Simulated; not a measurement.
# BeF2 (I-43m) as a reference phase

Aim: the relaxed structure and energy per atom of BeF2 (I-43m), a reference for formation energies.

Main program and level: unnamed code; plane-wave PAW DFT, PBEsol; relaxation of a reference phase for chemical potentials; PAW set soft_1.

**1. The structure**

It takes space group I-43m (No. 217, cubic). Conventional cell: a = 8.286 Å, b = 8.286 Å, c = 8.286 Å, α = 90.00°, β = 90.00°, γ = 90.00°. Nearest to Be lie 4 F at 1.55 Å. Nearest to F lie 2 Be at 1.55 Å. Farther neighbours and most contacts between anions are not listed.

**2. Reference phase**

Cell and atoms are relaxed together, until forces and stress fall under their thresholds.

File pbesol/input.yaml:

```yaml
crystal:
  lattice:
    - [-4.1431054, 4.1431054, 4.1431054]
    - [4.1431054, -4.1431054, 4.1431054]
    - [4.1431054, 4.1431054, -4.1431054]
  atoms:
    - { symbol: Be, position: [0.25, 0.5, 0.75] }
    - { symbol: Be, position: [0.75, 0.25, 0.5] }
    - { symbol: Be, position: [0.5, 0.25, 0.75] }
    - { symbol: Be, position: [0.25, 0.75, 0.5] }
    - { symbol: Be, position: [0.75, 0.5, 0.25] }
    - { symbol: Be, position: [0.5, 0.75, 0.25] }
    - { symbol: F, position: [0.28569236, 0.69769376, 0.69769376] }
    - { symbol: F, position: [1.0, 0.5879986, 0.30230624] }
    - { symbol: F, position: [0.71430764, 0.4120014, 0.4120014] }
    - { symbol: F, position: [0.5879986, 0.30230624, 1.0] }
    - { symbol: F, position: [0.69769376, 0.69769376, 0.28569236] }
    - { symbol: F, position: [0.30230624, 0.5879986, 1.0] }
    - { symbol: F, position: [0.30230624, 1.0, 0.5879986] }
    - { symbol: F, position: [0.5879986, 1.0, 0.30230624] }
    - { symbol: F, position: [0.69769376, 0.28569236, 0.69769376] }
    - { symbol: F, position: [0.4120014, 0.4120014, 0.71430764] }
    - { symbol: F, position: [0.4120014, 0.71430764, 0.4120014] }
    - { symbol: F, position: [1.0, 0.30230624, 0.5879986] }
basis:
  ecutwfc: 420
  xc_grid: 2
hamiltonian:
  xc: pbesol
  pseudopotentials: { kind: paw, paw: { folder: soft_1 }, xc_functional: pbe }
kpoints:
  mp_grid: { grid: [5, 5, 5] }
scf:
  occupations: { method: fermi_dirac, width: 0.01 }
  max_iter: 150
output:
  forces: true
  stress: true
relax:
  f_tol: 0.01
  max_steps: 60
  cell: {}
checkpoint:
  write: "../pbesol.run"
  compress: false
  write_wavefunctions: false
  write_every: 100000
```

Run with:

```sh
> dft run input.yaml --threads 4 --pin off --max-ram 7536MiB --backend cpu --events-out ev --progress --plain --runs-dir out
```

Numbers of over 12 decimals in the logs are rounded to 6 here.

The program printed:

```text
[... repeated set-up lines and file paths are left out, and long positions are rounded to six places ...]
Engine: dft, aarch64-unknown-linux-gnu
Pseudopotentials: kind: paw
Pseudopotential: Be, paw, valence charge 2, recommended cutoff 420 eV (normal), soft_1/Be.paw
Pseudopotential: F, paw, valence charge 7, recommended cutoff 420 eV (normal), soft_1/F.paw
Functional definition: PBEsol
  exchange = pbesol_x
  correlation = pbesol_c
Crystal: 18 atoms, lattice volume = 284.471 Å³
Basis set: ecut = 420 eV, 5473 PW (Γ), exchange–correlation on 96×96×96 points (8 copies of the dense FFT grid, shifted against one another)
Bands: 66, of which v1, the nominal top of the filled ones, is band 48 counted from 1 (47 counted from 0)
Symmetry: 24 space group operations
Space group: I-43m (ITA 217), of the structure as read, at distance tolerance 6.6e-5 Å
k-points: 10 of 125 (time reversal used)
Non-local potential: Be, projectors of the file, l = 0: 2, l = 1: 2, l = 2: 1
Non-local potential: F, projectors of the file, l = 0: 2, l = 1: 2, l = 2: 1
PAW form: soft (Blöchl's): semilocal exchange-correlation on the pseudo side does not see the compensation charge
PAW frozen core: Be, regenerated for the run's functional, and the local potential with it (the file was generated under x = pbe(κ = 0.804, μ = 0.219515), c = pbe(β = 0.066725))
PAW frozen core: F, regenerated for the run's functional, and the local potential with it (the file was generated under x = pbe(κ = 0.804, μ = 0.219515), c = pbe(β = 0.066725))
PAW one-centre angular grid: Be, 110 points (default); XC on 64 Gauss nodes
PAW one-centre angular grid: F, 110 points (default); XC on 64 Gauss nodes
Initial density: superposition of atomic densities (chi_scale 0.1, normalization cell, long waves kept (reshape's long-wave potential 0.05 eV rms))
Initial wavefunctions: pseudopotential atomic-orbital guess
Functional: x = pbesol(κ = 0.804, μ = 0.123457), c = pbesol(β = 0.046)
SCF iter   1: F=—  HF=-10174.706186 eV  |F-HF|=—  |Δ(HF+E_count)|=         —  Δρ=6.19e-2  dr2=8.59e0  ethr=3.10e-3  ⟨swp⟩=6.6  Hψ=2881  notcnv=0  defer=45
preconditioner: auto → Resta (q_TF=auto, 2.276 Å⁻¹)  ε∞=2.1  [insulator: Δε(μ)=9.588 eV  Ē_g=20.547 eV  σ=0.010 eV  W_gap=1.00  n_scr=54 (ndim 8)  ℏωp=21.6 eV  f_vac=0.330  D(μ)=0.00/eV (n_scr^D=0)  ε∞_Penn≈2.1  vacuum switching on, ρ_ref=3.1e-2 e/Å³]
SCF iter   2: F=—  HF=-10172.461647 eV  |F-HF|=—  |Δ(HF+E_count)|=    2.24e0  Δρ=2.34e-2  dr2=8.28e-1  ethr=3.10e-3  ⟨swp⟩=3.0  Hψ=1329  notcnv=0  defer=126
SCF iter   3: F=—  HF=-10172.386020 eV  |F-HF|=—  |Δ(HF+E_count)|=   7.56e-2  Δρ=1.01e-2  dr2=2.51e-1  ethr=8.62e-4  ⟨swp⟩=3.0  Hψ=843  notcnv=0  defer=126
SCF iter   4: F=—  HF=-10172.389180 eV  |F-HF|=—  |Δ(HF+E_count)|=   3.16e-3  Δρ=9.28e-4  dr2=1.04e-3  ethr=2.61e-4  ⟨swp⟩=3.3  Hψ=921  notcnv=0  defer=126
SCF iter   5: F=—  HF=-10172.391012 eV  |F-HF|=—  |Δ(HF+E_count)|=   1.83e-3  Δρ=1.27e-4  dr2=2.73e-5  ethr=1.09e-6  ⟨swp⟩=2.4  Hψ=1050  notcnv=0  defer=126
SCF iter   6: F=—  HF=-10172.390530 eV  |F-HF|=—  |Δ(HF+E_count)|=   4.82e-4  Δρ=1.71e-5  dr2=3.64e-7  ethr=2.84e-8  ⟨swp⟩=2.0  Hψ=1019  notcnv=0  defer=126
SCF iter   7: F=-10172.390530 eV  HF=-10172.390530 eV  |F-HF|=1.04e-9  |Δ(HF+E_count)|=   4.61e-7  Δρ=2.06e-6  dr2=7.64e-9  ethr=1.04e-10  ⟨swp⟩=4.0  Hψ=2075  notcnv=0
SCF 1 converged in 7 iterations: F = -10172.390530 eV  dr2 = 7.64e-9
  greatest PAW one-centre occupation: 0.925 electrons in one spin orbital (limit 2), on the F atom at site 15 (counted from 0), in its partial waves of l = 0
relax step   1: F+E_penalty+E_count = -10172.39053033 eV  Δ(F+E_penalty+E_count) = +0.000e0 eV  max|allowed force component| = 2.451e-2 eV/Å  Δτ_max = 0.0000 Å  P = +0.600 GPa  Ω = 284.471 Å³  (7 SCF iters, dr2 threshold 1.00e-7 eV, accepted)
[... the SCF cycles and remarks between the steps are left out from here to the last step ...]
relax step   2: F+E_penalty+E_count = -10172.39166008 eV  Δ(F+E_penalty+E_count) = -1.130e-3 eV  max|allowed force component| = 6.258e-3 eV/Å  Δτ_max = 0.0039 Å  P = +0.322 GPa  Ω = 286.065 Å³  energy of the carried Pulay correction = -2.842e-3 eV  (4 SCF iters, dr2 threshold 9.01e-7 eV, accepted)
relax step   3: F+E_penalty+E_count = -10172.38939995 eV  Δ(F+E_penalty+E_count) = +2.260e-3 eV  max|allowed force component| = 1.762e-2 eV/Å  Δτ_max = 0.0108 Å  P = -0.084 GPa  Ω = 289.042 Å³  energy of the carried Pulay correction = -8.106e-3 eV  (5 SCF iters, dr2 threshold 2.60e-7 eV, accepted)
relax step   4: F+E_penalty+E_count = -10172.38773771 eV  Δ(F+E_penalty+E_count) = +1.662e-3 eV  max|allowed force component| = 3.228e-3 eV/Å  Δτ_max = 0.0186 Å  P = +0.009 GPa  Ω = 290.925 Å³  energy of the carried Pulay correction = -1.141e-2 eV  (6 SCF iters, dr2 threshold 1.94e-8 eV, accepted)
relax step   5: F+E_penalty+E_count = -10172.40134928 eV  Δ(F+E_penalty+E_count) = -1.361e-2 eV  max|allowed force component| = 3.374e-3 eV/Å  Δτ_max = 0.0000 Å  P = +0.118 GPa  Ω = 290.925 Å³  stress off target by 1.18e-1 GPa  SCF on the basis re-selected at this cell (its energy is not comparable with the rows above)  (5 SCF iters)
relax step   6: F+E_penalty+E_count = -10172.39843855 eV  Δ(F+E_penalty+E_count) = +2.911e-3 eV  max|allowed force component| = 2.702e-3 eV/Å  Δτ_max = 0.0173 Å  P = +0.022 GPa  Ω = 293.366 Å³  energy of the carried Pulay correction = -4.414e-3 eV  (6 SCF iters, dr2 threshold 3.46e-8 eV, accepted)
relax step   7: F+E_penalty+E_count = -10172.39579602 eV  Δ(F+E_penalty+E_count) = +2.643e-3 eV  max|allowed force component| = 7.826e-4 eV/Å  Δτ_max = 0.0110 Å  P = -0.014 GPa  Ω = 294.893 Å³  energy of the carried Pulay correction = -7.316e-3 eV  (7 SCF iters, accepted)
iter 1 solved again at ethr=1.04e-7 eV; its pass at ethr=3.10e-3 eV (dr2=9.99e-5 eV) is discarded
SCF iter   1: F=—  HF=-10172.403251 eV  |F-HF|=—  |Δ(HF+E_count)|=         —  Δρ=1.10e-4  dr2=4.81e-6  ethr=1.04e-7  ⟨swp⟩=7.1  Hψ=5214  notcnv=0  defer=2
SCF iter   2: F=—  HF=-10172.403220 eV  |F-HF|=—  |Δ(HF+E_count)|=   3.15e-5  Δρ=4.64e-5  dr2=1.16e-6  ethr=5.01e-9  ⟨swp⟩=2.0  Hψ=1263  notcnv=0  defer=10
SCF iter   3: F=—  HF=-10172.403256 eV  |F-HF|=—  |Δ(HF+E_count)|=   3.58e-5  Δρ=1.99e-5  dr2=1.36e-7  ethr=1.21e-9  ⟨swp⟩=2.0  Hψ=1052  notcnv=0  defer=10
SCF iter   4: F=—  HF=-10172.403261 eV  |F-HF|=—  |Δ(HF+E_count)|=   5.55e-6  Δρ=4.36e-7  dr2=3.22e-10  ethr=1.41e-10  ⟨swp⟩=2.0  Hψ=1076  notcnv=0  defer=10
SCF iter   5: F=-10172.403261 eV  HF=-10172.403261 eV  |F-HF|=3.64e-12  |Δ(HF+E_count)|=   1.34e-9  Δρ=7.77e-8  dr2=3.88e-12  ethr=1.00e-12  ⟨swp⟩=4.0  Hψ=1984  notcnv=0
SCF 8 converged in 5 iterations: F = -10172.403261 eV  dr2 = 3.88e-12
relax step   8: F+E_penalty+E_count = -10172.40326123 eV  Δ(F+E_penalty+E_count) = -7.465e-3 eV  max|allowed force component| = 7.752e-4 eV/Å  Δτ_max = 0.0000 Å  P = +0.013 GPa  Ω = 294.893 Å³  stress off target by 1.30e-2 GPa  SCF on the basis re-selected at this cell (its energy is not comparable with the rows above)  (5 SCF iters)
basis re-selected at this cell: Δ(F+E_penalty+E_count) = -7.465e-3 eV, ΔP = +0.027 GPa vs the last step (what re-selecting the basis moved, of the pressure what is left beyond the Pulay correction that the steps carried, after the strain that the cell walked [...]
SCF converged after 5 iterations
Free energy (F): -10172.403261 eV
Harris-Foulkes:  -10172.403261 eV  (|F-HF|=3.64e-12)
Internal energy: -10172.403261 eV  (E = F + TS)
E sigma→0 (E₀):  -10172.403261 eV
Fermi energy:    -0.099595 eV
--- Per-component energies (eV) ---
  E_band       = -1021.279255
  E_kinetic    = 2500.749646
  E_local      = -11919.871116  (includes V_loc(G=0)·N_el)
  E_nonlocal   = 1077.850825
  E_hartree    = 4750.681249
  E_xc         = -1026.972523
  E_vxc        = -1292.549727  (∫ρ·V_xc dr)
  E_paw        = -2723.614087  (= ΣΔE_a)
  E_vpaw       = -888.829922  (= ΣTr[D̂ρ^β])
  E_aug_tail   = 0.008528  (compensation charges beyond the density's cutoff)
  E_ewald      = -2831.802283
  E_core_change = 0.566500  (= ΣΔE_core)
  E_smearing   = -0.000000  (= −TS)
  E_closure    = -0.000000  (closes the sum)
  Σ components = -10172.403261   (vs F -10172.403261, Δ=0.00e0)
--- Forces (eV/Å), atoms counted from 1 ---
  atom   1  Be     0.00000000    -0.00000000     0.00000000
  atom   2  Be    -0.00000000    -0.00000000    -0.00000000
  atom   3  Be    -0.00000000    -0.00000000    -0.00000000
  atom   4  Be    -0.00000000    -0.00000000     0.00000000
  atom   5  Be    -0.00000000    -0.00000000     0.00000000
  atom   6  Be    -0.00000000     0.00000000    -0.00000000
  atom   7  F     -0.00055962     0.00077521     0.00077521
  atom   8  F      0.00055962    -0.00077521     0.00077521
  atom   9  F     -0.00055962    -0.00077521    -0.00077521
  atom  10  F     -0.00077521     0.00077521     0.00055962
  atom  11  F      0.00077521     0.00077521    -0.00055962
  atom  12  F      0.00077521    -0.00077521     0.00055962
  atom  13  F      0.00077521     0.00055962    -0.00077521
  atom  14  F     -0.00077521     0.00055962     0.00077521
  atom  15  F      0.00077521    -0.00055962     0.00077521
  atom  16  F     -0.00077521    -0.00077521    -0.00055962
  atom  17  F     -0.00077521    -0.00055962    -0.00077521
  atom  18  F      0.00055962     0.00077521    -0.00077521
  max |Σ_I F_I| component: 7.59e-19 eV/Å
--- Stress (GPa, compression-positive) ---
        0.012961       0.000000       0.000000
        0.000000       0.012961       0.000000
        0.000000      -0.000000       0.012961
  P = ⅓ Tr σ = 0.0130 GPa (0.130 kbar)
--- Relaxed structure (6 steps of the walk, 6 accepted, 2 SCFs on fresh bases) ---
  F+E_penalty+E_count = -10172.40326123 eV   max|allowed force component| = 7.752e-4 eV/Å   (the final SCF, on the basis selected at the relaxed cell)
  cell:  # Å, volume = 294.8927 Å³
    - [-4.193095, 4.193095, 4.193095]
    - [4.193095, -4.193095, 4.193095]
    - [4.193095, 4.193095, -4.193095]
  atoms:
    - { symbol: Be, position: [0.25, 0.5, 0.75] }
    - { symbol: Be, position: [0.75, 0.25, 0.5] }
    - { symbol: Be, position: [0.5, 0.25, 0.75] }
    - { symbol: Be, position: [0.25, 0.75, 0.5] }
    - { symbol: Be, position: [0.75, 0.5, 0.25] }
    - { symbol: Be, position: [0.5, 0.75, 0.25] }
    - { symbol: F, position: [0.287774, 0.691461, 0.691461] }
    - { symbol: F, position: [1.0, 0.596313, 0.308539] }
    - { symbol: F, position: [0.712226, 0.403687, 0.403687] }
    - { symbol: F, position: [0.596313, 0.308539, 1.0] }
    - { symbol: F, position: [0.691461, 0.691461, 0.287774] }
    - { symbol: F, position: [0.308539, 0.596313, 1.0] }
    - { symbol: F, position: [0.308539, 1.0, 0.596313] }
    - { symbol: F, position: [0.596313, 1.0, 0.308539] }
    - { symbol: F, position: [0.691461, 0.287774, 0.691461] }
    - { symbol: F, position: [0.403687, 0.403687, 0.712226] }
    - { symbol: F, position: [0.403687, 0.712226, 0.403687] }
    - { symbol: F, position: [1.0, 0.308539, 0.596313] }
```

The job ended after 53 s (4 threads of Arm Neoverse N1, shared host; peak memory 0.72 GiB; 3.3 min of CPU time).

The steps of the relaxation:

```
step  energy less that of the first step (eV)  largest force component (eV/Å)  pressure (GPa)  volume (Å³)
   1                                   0.0000                          0.0245            0.60       284.47
   2                                  -0.0011                          0.0063            0.32       286.07
   3                                   0.0011                          0.0176           -0.08       289.04
   4                                   0.0028                          0.0032            0.01       290.93
   5                                  -0.0108                          0.0034            0.12       290.93
   6                                  -0.0079                          0.0027            0.02       293.37
   7                                  -0.0053                          0.0008           -0.01       294.89
  8*                                  -0.0127                          0.0008            0.01       294.89
```

Relaxation steps marked * repeat the geometry before them on a plane-wave basis chosen anew for their cell, so energy and pressure can jump there. The log counts 2 steps on a newly chosen plane-wave basis, not all of them marked here; energy and pressure can jump at such steps.

Forces are held to the 24 operations that the run works with; a distortion that breaks them can't arise in this run.

```
conventional cell, symmetrised  before  after  change
                         a (Å)   8.286  8.386  +1.2 %
                         b (Å)   8.286  8.386  +1.2 %
                         c (Å)   8.286  8.386  +1.2 %
              volume (Å³/atom)   15.80  16.38  +3.7 %
```

The atoms that moved most (Å, as changes of fractional coordinates times the final cell):

```csv
atom,dx,dy,dz,length
F8,0.061,-0.009,0.009,0.062
F14,-0.009,0.061,0.009,0.062
F10,-0.009,0.009,0.061,0.062
F13,0.009,0.061,-0.009,0.062
F12,0.009,-0.009,0.061,0.062
F18,0.061,0.009,-0.009,0.062
F9,-0.061,-0.009,-0.009,0.062
F16,-0.009,-0.009,-0.061,0.062
```

Final coordinates:

```xyz
18
Lattice="-4.1931 4.1931 4.1931 4.1931 -4.1931 4.1931 4.1931 4.1931 -4.1931" Properties=species:S:1:pos:R:3 pbc="T T T"
Be    4.1931    2.0965    0.0000
Be    0.0000    4.1931    2.0965
Be    2.0965    4.1931    0.0000
Be    4.1931    0.0000    2.0965
Be    0.0000    2.0965    4.1931
Be    2.0965    0.0000    4.1931
F     4.5921    1.2067    1.2067
F    -0.3990    2.9864    5.3998
F     0.3990    2.9864    2.9864
F     2.9864    5.3998   -0.3990
F     1.2067    1.2067    4.5921
F     5.3998    2.9864   -0.3990
F     5.3998   -0.3990    2.9864
F     2.9864   -0.3990    5.3998
F     1.2067    4.5921    1.2067
F     2.9864    2.9864    0.3990
F     2.9864    0.3990    2.9864
F    -0.3990    5.3998    2.9864
```

This step gave:

```yaml
energy_per_atom_on_the_program_s_zero: -565.1335 eV
```

The relaxation ends with a largest force component of 7.7e-4 eV/Å and a pressure of 0.01 GPa.

**3. Results**

```
formation energy from Be (hcp) and F (F2 molecule) : -3.249 eV/atom
volume per atom, start and end                     : 15.80 and 16.38 Å³
cell vectors at the end, lengths                   : 7.263, 7.263, 7.263 Å
```

What this shows: The cell grew by 3.7 % in volume. From the first step to the last the energy fell by 0.013 eV, across changes of basis, and the largest move was 0.06 Å (F8 and 11 other atoms alike). The energy per atom is on the program's own zero and has a meaning only in differences between runs alike.

[Logs are printed without paths, hosts, clocks, repeated set-up lines and the standing remarks that a program may print on its own settings, such as how far it seeks lower states.]

[Elemental Th, Pa, Ac and Ra were run at their measured lattice, without relaxation.]

[Hosts, paths, dates, database ids (printed as entryN), source tags and the programs' standing remarks are cut or masked in the printed files.]
